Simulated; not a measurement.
# Charge state +2 of Cl_C in SiC (P6_3mc), part 2 of 2

One charge state (+2) of a substitutional impurity in SiC (P6_3mc), run in a cell of 108 host atoms with 1 C taken out and 1 Cl put in.

Plane-wave PAW DFT, r2SCAN; relaxation and single points of a defect supercell at fixed charge in a uniform background.

So far: The structure; Relaxing the atoms, r2SCAN.

### 3. Levels and charges at this geometry

Level of this step: plane-wave PAW DFT, r2SCAN; single point of a charged defect supercell on the structure relaxed with r2SCAN; PAW set soft_1.

The relaxed structure is kept and the sampling changed to a 2×2×2 shifted mesh. This run also reports how far each state near the gap is spread, and the spin density at the nuclei.

The sampling is now a 2×2×2 shifted mesh.

File qp2_M1.point/input.yaml:

```yaml
crystal:
  checkpoint: "../qp2_M1.relax.run"
  host: checkpoint
total_charge: 2
basis:
  ecutwfc: 500
  xc_grid: 2
hamiltonian:
  xc: r2scan
  pseudopotentials: { kind: paw, paw: { folder: soft_1 } }
kpoints:
  mp_grid: { grid: [2, 2, 2], shift: [0.5, 0.5, 0.5] }
magnetization:
  spin_polarized: true
  initial_magnetization: 1
  spin_locking: { lock_magnetization: hard }
scf:
  occupations: { method: fermi_dirac, width: 0.01 }
  max_iter: 60
output:
  forces: true
  eigenvalues: true
  charged_corrections:
    epsilon: [7.09, 7.09, 7.35]
    static_epsilon: [10.43, 10.43, 10.95]
    defect_position: [0.555556, 0.444444, 0.541528]
  eigenstates: { localisation: true }
  populations: true
  efg: {}
  band_densities: [{ bands: [v1, v1] }, { bands: [c1, c1] }]
  write_density: true
  write_potential: true
  volumetric_format: npy
checkpoint:
  read: "../qp2_M1.relax.run"
  write: "../qp2_M1.point.run"
  compress: false
  write_wavefunctions: false
  write_every: 100000
```

Run with:

```
> dft run input.yaml --threads 4 --pin off --max-ram 15073MiB --backend cpu --events-out ev --progress --plain --runs-dir out
```

Numbers of over 12 decimals in the logs are rounded to 6 here.

The program printed:

```text
[...]
crystal.checkpoint: the structure is that of <dir>, a `relax` run, at its step 9: its result, under r2scan at a charge of 2 e; 108 atoms read, 0 with a starting moment; crystal.structure_sha256 for this input is
[...]
Crystal: 108 atoms, lattice volume = 1116.095 Å³
Basis set: ecut = 500 eV, 28399 PW (Γ), exchange–correlation on 144×144×240 points (8 copies of the dense FFT grid, shifted against one another)
Bands: 325, of which v1, the nominal top of the filled ones, is band 217 counted from 1 (216 counted from 0)
Symmetry: 1 space group operations
[...]
k-points: 4 of 8 (time reversal used)
[...]
Stability of the state it starts from, as read at its close in the collinear treatment: not read, because the mixer in use, unlike msr1, does not test its closes by its own steps (another_mixer); its run was given moments
Starting moments: Σ|m| = 1 μB on 108 of 108 sites; this step starts from the density that it was given
[...]
SCF iter  11: F=-48980.577020 eV  HF=-48980.577020 eV  |F-HF|=3.25e-9  |Δ(HF+E_count)|=   4.37e-9  Δρ=6.68e-7 (↑6.68e-7 ↓6.54e-7)  dr2=1.48e-8  dr2_τ=7.99e-11  dr2_m=3.88e-10  M=1.000 μB ∫|m|=1.172 μB  ethr=2.22e-11  ⟨swp⟩=8.4  Hψ=14003  notcnv=0
SCF 1 converged in 11 iterations: F = -48980.577020 eV  dr2 = 1.48e-8
[...]
this state was not tested for a lower state beside it, because the mixer in use, unlike msr1, does not test its closes by its own steps (another_mixer; see scf.mixing.algorithm and scf.lower_state_search)
SCF converged after 11 iterations
Magnetization: 1.0000 μB (217.0000 up, 216.0000 down)
Absolute magnetization: 1.1753 μB (∫|ρ↑−ρ↓|, with the PAW one-centre terms)
[...]
Per-site moments (μB) at R_I (Å): [(0.000669382, 0.773792), (0.001351, 0.766991), (0.00355465, 0.771526), [... 105 left out ...]
Free energy (F): -48980.577020 eV
[...]
Internal energy: -48980.577020 eV  (E = F + TS)
E sigma→0 (E₀):  -48980.577020 eV
Fermi energy:    11.491873 (↑ 11.698578, ↓ 10.575664) eV
[...]
--- Forces (eV/Å), atoms counted from 1 ---
  atom   1  Si     0.01459799    -0.01884175     0.01888490
  atom   2  Si    -0.03666714     0.01135094     0.07788384
  [... 20 atoms left out ...]
  atom  23  C     -0.08235857     0.05153208    -0.06147774
  [... 23 atoms left out ...]
  atom  47  C      0.03653208     0.04912055     0.00871093
  [... 3 atoms left out ...]
  atom  51  Si    -0.01045044     0.01047147    -0.06215801
  [... 1 atom left out ...]
  atom  53  Si     0.08297356    -0.12076905     0.10297602
  [... 5 atoms left out ...]
  atom  59  Cl     0.09929413    -0.04991625     0.09367050
  [... 11 atoms left out ...]
  atom  71  C     -0.08747875     0.03978231    -0.05471901
  [... 17 atoms left out ...]
  atom  89  Si     0.01694534    -0.00909185     0.00309606
  [... 5 atoms left out ...]
  atom  95  C     -0.01909861    -0.04643848     0.01296459
  [... 5 atoms left out ...]
  atom 101  Si     0.14484074    -0.01698389     0.10639857
  [... 5 atoms left out ...]
  atom 107  C     -0.21470258    -0.00227376    -0.14959066
  [... 1 atom left out ...]
  max |Σ_I F_I| component: 2.53e-2 eV/Å
--- PAW observables at the nuclei: V_zz in 10²¹ V/m², potentials from the cell's mean, atoms counted from 1 ---
  [... 44 lines on atoms farther from the defect left out ...]
  atom  23  C  V_zz =    +0.595816   η = 0.4372   by run symmetry: allowed
            electrostatic potential = -418.212358 V   contact ρ = 865.682673 e/Å³   contact ρ_s (e/Å³): all electrons +0.119828, valence +0.108881
  [... 46 lines on atoms farther from the defect left out ...]
  atom  47  C  V_zz =    +0.480211   η = 0.7358   by run symmetry: allowed
[...]
atom  51  Si V_zz =   +11.055127   η = 0.0021   by run symmetry: allowed
[...]
atom  53  Si V_zz =   +10.825172   η = 0.0477   by run symmetry: allowed
[...]
atom  59  Cl V_zz =    +0.984840   η = 0.8340   by run symmetry: allowed
[...]
atom  71  C  V_zz =    +0.585747   η = 0.4504   by run symmetry: allowed
[...]
atom  89  Si V_zz =   +11.819078   η = 0.0385   by run symmetry: allowed
[...]
atom  95  C  V_zz =    +0.479084   η = 0.7290   by run symmetry: allowed
[...]
atom 101  Si V_zz =   +10.967819   η = 0.0466   by run symmetry: allowed
[...]
atom 107  C  V_zz =    +0.657254   η = 0.5241   by run symmetry: allowed
[...]
F Makov-Payne    = n/a  (the rows are of the electrons' constant alone; dft place-levels tells what screens the charge)
[...]
--- Band table (eV; the first three rows and the last of 8) ---
[...]
[... further k-points left out ...]
--- Löwdin populations: 108 sites ---
  site symbol       q [e]    m [muB]
     0     Si      2.9190     0.0032
     1     Si      2.9200     0.0033
  [... 20 atoms left out ...]
    22      C      4.9617     0.0027
  [... 23 atoms left out ...]
    46      C      4.9642     0.0065
  [... 3 atoms left out ...]
    50     Si      2.9674     0.1283
  [... 1 atom left out ...]
    52     Si      2.9771     0.1316
  [... 5 atoms left out ...]
    58     Cl      6.8770     0.0297
  [... 11 atoms left out ...]
    70      C      4.9618     0.0028
  [... 17 atoms left out ...]
    88     Si      2.9419     0.0647
  [... 5 atoms left out ...]
    94      C      4.9645     0.0073
  [... 5 atoms left out ...]
   100     Si      2.9725     0.1223
  [... 5 atoms left out ...]
   106      C      4.9577     0.0011
  [... 1 atom left out ...]
  spilling = 0.010452 (of n_electrons = 433.000000)
--- Band densities, each state counted as filled ---
  window                                       electrons  max residual (eV)  cut levels
  bands: [v1, v1]                    1.000000 + 1.000000             2.9e-4           0
  bands: [c1, c1]                    1.000000 + 1.000000             2.5e-4           0
```

It took 3.3 min on 4 threads of Intel Xeon 6975P-C (Granite Rapids), shared host; peak memory 9.2 GiB; 13 min of CPU time.

The column dr2 measures how far the density is from self-consistency, as an energy; F and HF (Harris–Foulkes) agree once it is small.

Under r2SCAN at a 2×2×2 shifted mesh the largest force component on this structure is 0.21 eV/Å, so it isn't at rest in these settings.

From eigenstates.tsv, first k-point; energies on the run's zero. The participation number counts the atoms that a state is spread over, of 108; bands count from 0.

```
spin  band  energy (eV)  occupation  participation  largest share on  share
down   210        8.832        1.00           63.3               C72   0.03
down   211        8.883        1.00           61.9               C94   0.03
down   212        9.010        1.00           70.9              C103   0.03
down   213        9.063        1.00           65.7               C24   0.03
down   214        9.142        1.00           61.6                C7   0.03
down   215        9.282        1.00           62.3               C12   0.03
down   216       11.710        0.00           40.4              Si51   0.07
down   217       12.265        0.00           60.1              Si89   0.06
down   218       12.578        0.00           81.4              Si88   0.02
down   219       12.652        0.00           58.3             Si101   0.07
down   220       12.682        0.00           82.8               Si4   0.02
  up   211        8.878        1.00           61.6               C94   0.03
  up   212        9.005        1.00           70.7              C103   0.03
  up   213        9.058        1.00           65.4               C24   0.04
  up   214        9.136        1.00           61.5                C7   0.03
  up   215        9.277        1.00           61.8               C12   0.03
  up   216       11.370        1.00           35.3              Si51   0.08
  up   217       12.163        0.00           44.7              Si89   0.09
  up   218       12.406        0.00           27.1             Si101   0.10
  up   219       12.531        0.00           64.6              Si51   0.07
  up   220       12.613        0.00           59.1              Si51   0.07
  up   221       12.664        0.00           77.6              Si51   0.03
```

Under r2SCAN at the first k-point of a 2×2×2 shifted mesh, the highest filled state is spin up, spread over 35 of 108 atoms, and the lowest empty one, 0.34 eV above it, is spin down, spread over 40 of 108 atoms.

Löwdin populations of the atoms near the centre, and their excess over far atoms of the same element, which can also hold differences between inequivalent host sites (the log counts sites from 0):

```
 atom  distance from the centre (Å)  electrons  excess
 Cl59                          0.03      6.877       -
 Si89                          2.24      2.942   0.015
Si101                          2.30      2.973   0.046
 Si53                          2.31      2.977   0.050
 Si51                          2.35      2.967   0.040
  C95                          3.09      4.965  -0.006
  C47                          3.09      4.964  -0.006
  C71                          3.09      4.962  -0.009
```

The atoms' spheres hold 0.22 of the 1 μB, none over 0.03 μB.

Isotropic hyperfine couplings from the contact spin densities (Fermi contact term with core polarisation, no dipolar part), the largest:

```
 atom  isotope  distance from the centre (Å)  contact spin density (e/Å³)  A (MHz)
 Cl59     35Cl                          0.03                         2.81    182.9
 Si50     29Si                          3.16                        0.620    -81.7
 Si51     29Si                          2.35                        0.407    -53.6
 Si53     29Si                          2.31                        0.354    -46.6
Si101     29Si                          2.30                        0.332    -43.7
 Si89     29Si                          2.24                        0.191    -25.2
 C107      13C                          3.10                        0.125     20.8
  C11      13C                          3.10                        0.123     20.4
  C23      13C                          3.10                        0.120     20.0
  C95      13C                          3.09                        0.118     19.6
```

Spin density in the ac plane at fractional y = 0.444, through the centre, with atoms of Si and C and Cl within 0.45 Å of it.

Values in units of 1e-2 e/Å³, 13 rows by 16 columns, each cell a mean:
```
 0.0  0.0  0.0  0.0  0.0  0.0  0.0  0.0  0.0  0.0  0.0  0.0  0.0  0.0  0.0  0.0
 0.0  0.0  0.0  0.0  0.0  0.1  0.1  0.0  0.0  0.0  0.0  0.1  0.1  0.0  0.0  0.0
 0.0  0.0  0.1  0.1  0.1  0.1  0.0  0.8  2.5  2.7  1.0  0.0  0.1  0.1  0.1  0.1
 0.0  0.0  0.1  0.2  0.1  0.1 -0.1  0.6  2.6  2.9  0.9 -0.1  0.0  0.1  0.2  0.2
 0.1  0.0  0.0  0.0  0.0  0.0  0.1  0.4  0.7  0.8  0.5  0.2  0.0  0.0  0.0  0.0
 0.1  0.2  0.4  0.1 -0.1  0.1  0.1  0.2  0.8  0.4  0.1  0.1  0.1 -0.1  0.1  0.4
 0.1  0.3  0.4  0.1 -0.1  0.4  0.5  0.2  0.5  0.4  0.1  0.4  0.3  0.0  0.1  0.3
 0.1  0.1  0.0  0.0  0.0  0.1  0.1  0.1  0.1  0.1  0.1  0.1  0.0  0.0  0.0  0.0
 0.0  0.0  0.1  0.0  0.0  0.0  0.0  0.4  0.3  0.2  0.2  0.0  0.0  0.0  0.0  0.1
 0.0  0.0  0.0  0.1  0.0  0.0  0.0  0.0  0.3  0.3  0.0  0.0  0.0  0.0  0.1  0.0
 0.0  0.0  0.0  0.0  0.0  0.0  0.0  0.0  0.2  0.2  0.0  0.0  0.0  0.0  0.0  0.0
 0.0  0.0  0.0  0.0  0.0  0.0  0.0  0.0  0.0  0.0  0.0  0.0  0.0  0.0  0.0  0.0
 0.0  0.0  0.0  0.0  0.0  0.0  0.0  0.0  0.0  0.0  0.0  0.0  0.0  0.0  0.0  0.0
```
Columns run along a (9.2 Å), rows up along c (15.1 Å). Atoms in or near the plane, at fractional coordinates: Si at (0.22, 0.33), Si at (0.22, 0.67), C at (0.22, 0.21), C at (0.22, 0.54), Si at (0.55, 0.33), Si at (0.56, 0.70), C at (0.56, 0.21), Cl at (0.55, 0.54), Si at (0.89, 0.33), Si at (0.89, 0.67), C at (0.89, 0.21), C at (0.89, 0.54).

Electrostatic potential energy in the ac plane at fractional y = 0.444, through the centre, with atoms of Si and C and Cl within 0.45 Å of it. With pseudopotentials it is smooth inside the atoms' cores, unlike the true potential.

Ten even steps from '0' (-30 eV) to '9' (13 eV), each cell a mean:
```
87889999887899999877899999
99999999999999999999999999
88899999988899999988999999
76789999876789999876899999
87789999887889999887899999
99999999999987678999999999
99987446899852223789975458
89861441689851422799832524
89973223799986457899842325
99998667999986457999986578
99984003899840002799961017
76785225888851004788873137
87789999888888788888889998
99999999999999999999999999
99987557899986557999986568
89862332689841423789832424
89962322799852324799842325
99997667999987568999986578
99984004899972006999961017
77785125876774127877872137
87789999877899999877899999
99999999999999999999999999
98899999988899999988999999
77789999876789999877899999
```
Columns run along a (9.2 Å; values clipped at the 3rd and 97th percentile), rows up along c (15.1 Å). Atoms in or near the plane, at fractional coordinates: Si at (0.22, 0.33), Si at (0.22, 0.67), C at (0.22, 0.21), C at (0.22, 0.54), Si at (0.55, 0.33), Si at (0.56, 0.70), C at (0.56, 0.21), Cl at (0.55, 0.54), Si at (0.89, 0.33), Si at (0.89, 0.67), C at (0.89, 0.21), C at (0.89, 0.54).

Valence density in the ac plane at fractional y = 0.444, through the centre, with atoms of Si and C and Cl within 0.45 Å of it. It is the smooth field of the valence electrons, not physical close to the nuclei.

Ten even steps from '_' (0.0 e/Å³) to '@' (1.6 e/Å³), each cell a mean:
```
........__________......__________........__________
......____________......____________....____________
::----..________..----::..________::----::________..
--====::________::--==--..______..::====::..______..
........__________......__________........__________
......____________......................____________
::::::::........::::::::::..__..::::::::::........::
::::::::::____..::::::::::..____::::::::::::..__..::
..__..............______..........______............
______..--++++--..______::++**++--..______::==**==::
......--##@@@@##--..__..**@@**%%##--____..++@@@@%%==
::..::--**%%%%**--....::++@@%%@@**::....::++##%%##==
..................______..::::::..______............
......____________....______________....____________
::::::::..........::::::..........::::::::..........
::::::::::____::::::::::::..__..::::::::::::..__..::
..__................__..............____............
______..--++++--..______..==**++::..______::==**==::
......--**@@@@##--......==%%@@@@++::....::++@@@@%%==
::..::--**%%%%**--::..::==##%%%%++--....::++%%%%##==
....................................................
......____________......____________......__________
::----..________..----::..________::----::________..
--====::________::--==--..______..::====::..______..
```
Columns run along a (9.2 Å), rows up along c (15.1 Å). Atoms in or near the plane, at fractional coordinates: Si at (0.22, 0.33), Si at (0.22, 0.67), C at (0.22, 0.21), C at (0.22, 0.54), Si at (0.55, 0.33), Si at (0.56, 0.70), C at (0.56, 0.21), Cl at (0.55, 0.54), Si at (0.89, 0.33), Si at (0.89, 0.67), C at (0.89, 0.21), C at (0.89, 0.54).

From the caveats of place-levels on the r2SCAN run of this state at a 2×2×2 shifted mesh, each cut to its opening words:

- charge +2 (1 μB): it parts from the run at its places by a charge that spreads by about 2.6 Å along one vector (1.4 Å or more is wide), by its potential at epsilon [7.09, 7.09, [...]
- charge +2 (1 μB): its sublattices stand up to 0.0392 Å off the host's, which by the two runs' forces adds about +0.01 eV to its energy against the host's, and moves the band [...]
- charge +2 (1 μB): flagged: stability check not made

### 4. What came out

```
charge                                                                 : +2
total moment                                                           : 1.00 μB, locked in the input
energy gained in the first finished relaxation of this state as set up : 11.00 eV, from the randomly displaced start
largest displacement from the ideal sites                              : 0.46 Å
neighbours of Cl59                                                     : Si 2.27, Si 2.29, Si 2.30, Si 2.34, C 3.07, C 3.07, C 3.09, C 3.10, C 3.10, C 3.11, C 3.11, C 3.12, C 3.12 Å
move of Cl59 off its site                                              : 0.03 Å
highest filled state at the first k-point                              : spin up, spread over 35 of 108 atoms
lowest empty state at the first k-point                                : 0.34 eV above it, spin down, spread over 40 of 108 atoms
```

At charge +2 the cell relaxes by 11.00 eV from its start (a figure that depends in part on that start) in its first finished relaxation; after the last one (r2SCAN) atoms stand up to 0.46 Å from the ideal sites; at the first k-point the highest filled state is spread over 35 of 108 atoms and the lowest empty one lies 0.34 eV above it. place-levels (r2SCAN) holds charge +2 at 1 μB, and puts (+2/+1) at 1.62 eV above the valence top, with a gap of 2.37 eV. The energy fell by 11.001 eV from the randomly displaced start; against the sites as typed, Si51 ends farthest off, by 0.46 Å, once the mean shift is taken out. Against a neutral run at the same places, place-levels reads the difference in charge as wide (2.59 Å where it is widest against the cell, wide from 1.39 Å); the carrier so read can be that of either run. Under r2SCAN the spin or a carrier reads as spread out; as far as it is, those hyperfine couplings shrink as the cell grows and aren't those of a centre alone. Keep in mind: r2SCAN makes the gap too small and tends to spread out bound carriers; force components of up to 0.21 eV/Å remain in a run at the final settings.

[Logs are printed without paths, hosts, clocks, repeated set-up lines and the standing remarks that a program may print on its own settings, such as how far it seeks lower states.]

[Hosts, paths, dates, database ids (printed as entryN), source tags and the programs' standing remarks are cut or masked in the printed files.]

[A defect's name tells the site on which it was built; relaxed atoms can leave that site.]

[For some hosts the program warned that the k-mesh of the response run may be too coarse for force constants and the static dielectric constant; such warnings are not shown here.]
